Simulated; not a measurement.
System: TlCrO2, space group P-3m1.

It takes space group P-3m1 (No. 164, trigonal). The conventional cell has a = 3.041 Å, b = 3.041 Å, c = 6.498 Å, α = 90.00°, β = 90.00°, γ = 120.00°. Cr has 6 O at 2.01 Å nearest. Nearest to Tl lie 6 O at 2.87 Å and 6 Tl at 3.04 Å. O has 3 Cr at 2.01 Å nearest. Relaxed from a cell built as: invented: TlCrTe2 (P-3m1) with O for Te. Farther neighbours and most contacts between anions are not listed.

```cif
data_structure
_symmetry_space_group_name_H-M 'P 1'
_symmetry_Int_Tables_number 1
_cell_length_a 3.0409
_cell_length_b 6.0818
_cell_length_c 6.4984
_cell_angle_alpha 90.000
_cell_angle_beta 90.000
_cell_angle_gamma 120.000
_cell_volume 104.08
loop_
_atom_site_label
_atom_site_type_symbol
_atom_site_fract_x
_atom_site_fract_y
_atom_site_fract_z
_atom_site_occupancy
Cr1 Cr 0.00000 0.00000 0.50000 1
Cr2 Cr 0.00000 0.50000 0.50000 1
Tl3 Tl 0.00000 0.00000 0.00000 1
Tl4 Tl 0.00000 0.50000 0.00000 1
O5 O 0.66667 0.16667 0.64987 1
O6 O 0.66667 0.66667 0.64987 1
O7 O 0.33333 0.33333 0.35013 1
O8 O 0.33333 0.83333 0.35013 1
```

Method: PBEsol with U = 2.1 eV on Cr d; plane-wave spin-polarised DFT, collinear, default PAW files, self-consistent single point. Run with cutoff 420 eV, 8×4×4 k-mesh, Fermi-Dirac occupations, smearing width 0.1 eV, search for lower states off, initial order antiferro q=(0,1/2,0) +-, supercell matrix ([1, 0, 0], [0, 2, 0], [0, 0, 1]), start orbitals matrices of the lowest run so far, starting moments 3 -3 0 0 0 0 0 0 μB. Functional: PBEsol with U = 2.1 eV on Cr d. The program's own search for lower states was off in the run that this rests on. This state has no gap, for one spin at least. The compound is invented; its stability against other structures was not tested.

Predict the site moment.

Opposed moments of equal size cancel, so the cell has no net moment. Symmetry leaves 3 kinds of site among the 8 atoms, and equivalent atoms carry values of equal size. Of the site moment by atom, the largest in size is -2.36 μB, on Cr2.

Site moment by atom:

| atom | site moment (μB) |
| --- | --- |
| Cr1 | 2.36 |
| Cr2 | -2.36 |
| Tl3 | 0.00 |
| Tl4 | 0.00 |
| O5 | -0.01 |
| O6 | 0.01 |
| O7 | 0.01 |
| O8 | -0.01 |

The run (SCF, PBEsol+U, spin-polarised, TlCrO2, 8 atoms, k-mesh 8×4×4, cutoff 420 eV) took 19 s on 2 threads of Arm Neoverse V2, shared host.

[Logs and program files are shortened in this print: banners, set-up blocks, solver, clock and traceback lines can be left out without a mark of their own.]

[Logs are printed without paths, hosts, clocks, repeated set-up lines and the standing remarks that a program may print on its own settings, such as how far it seeks lower states.]

[Hosts, paths, dates, database ids (printed as entryN), source tags and the programs' standing remarks are cut or masked in the printed files.]

[Where a cell is said to come from a database of computed structures, the database is the Materials Project.]
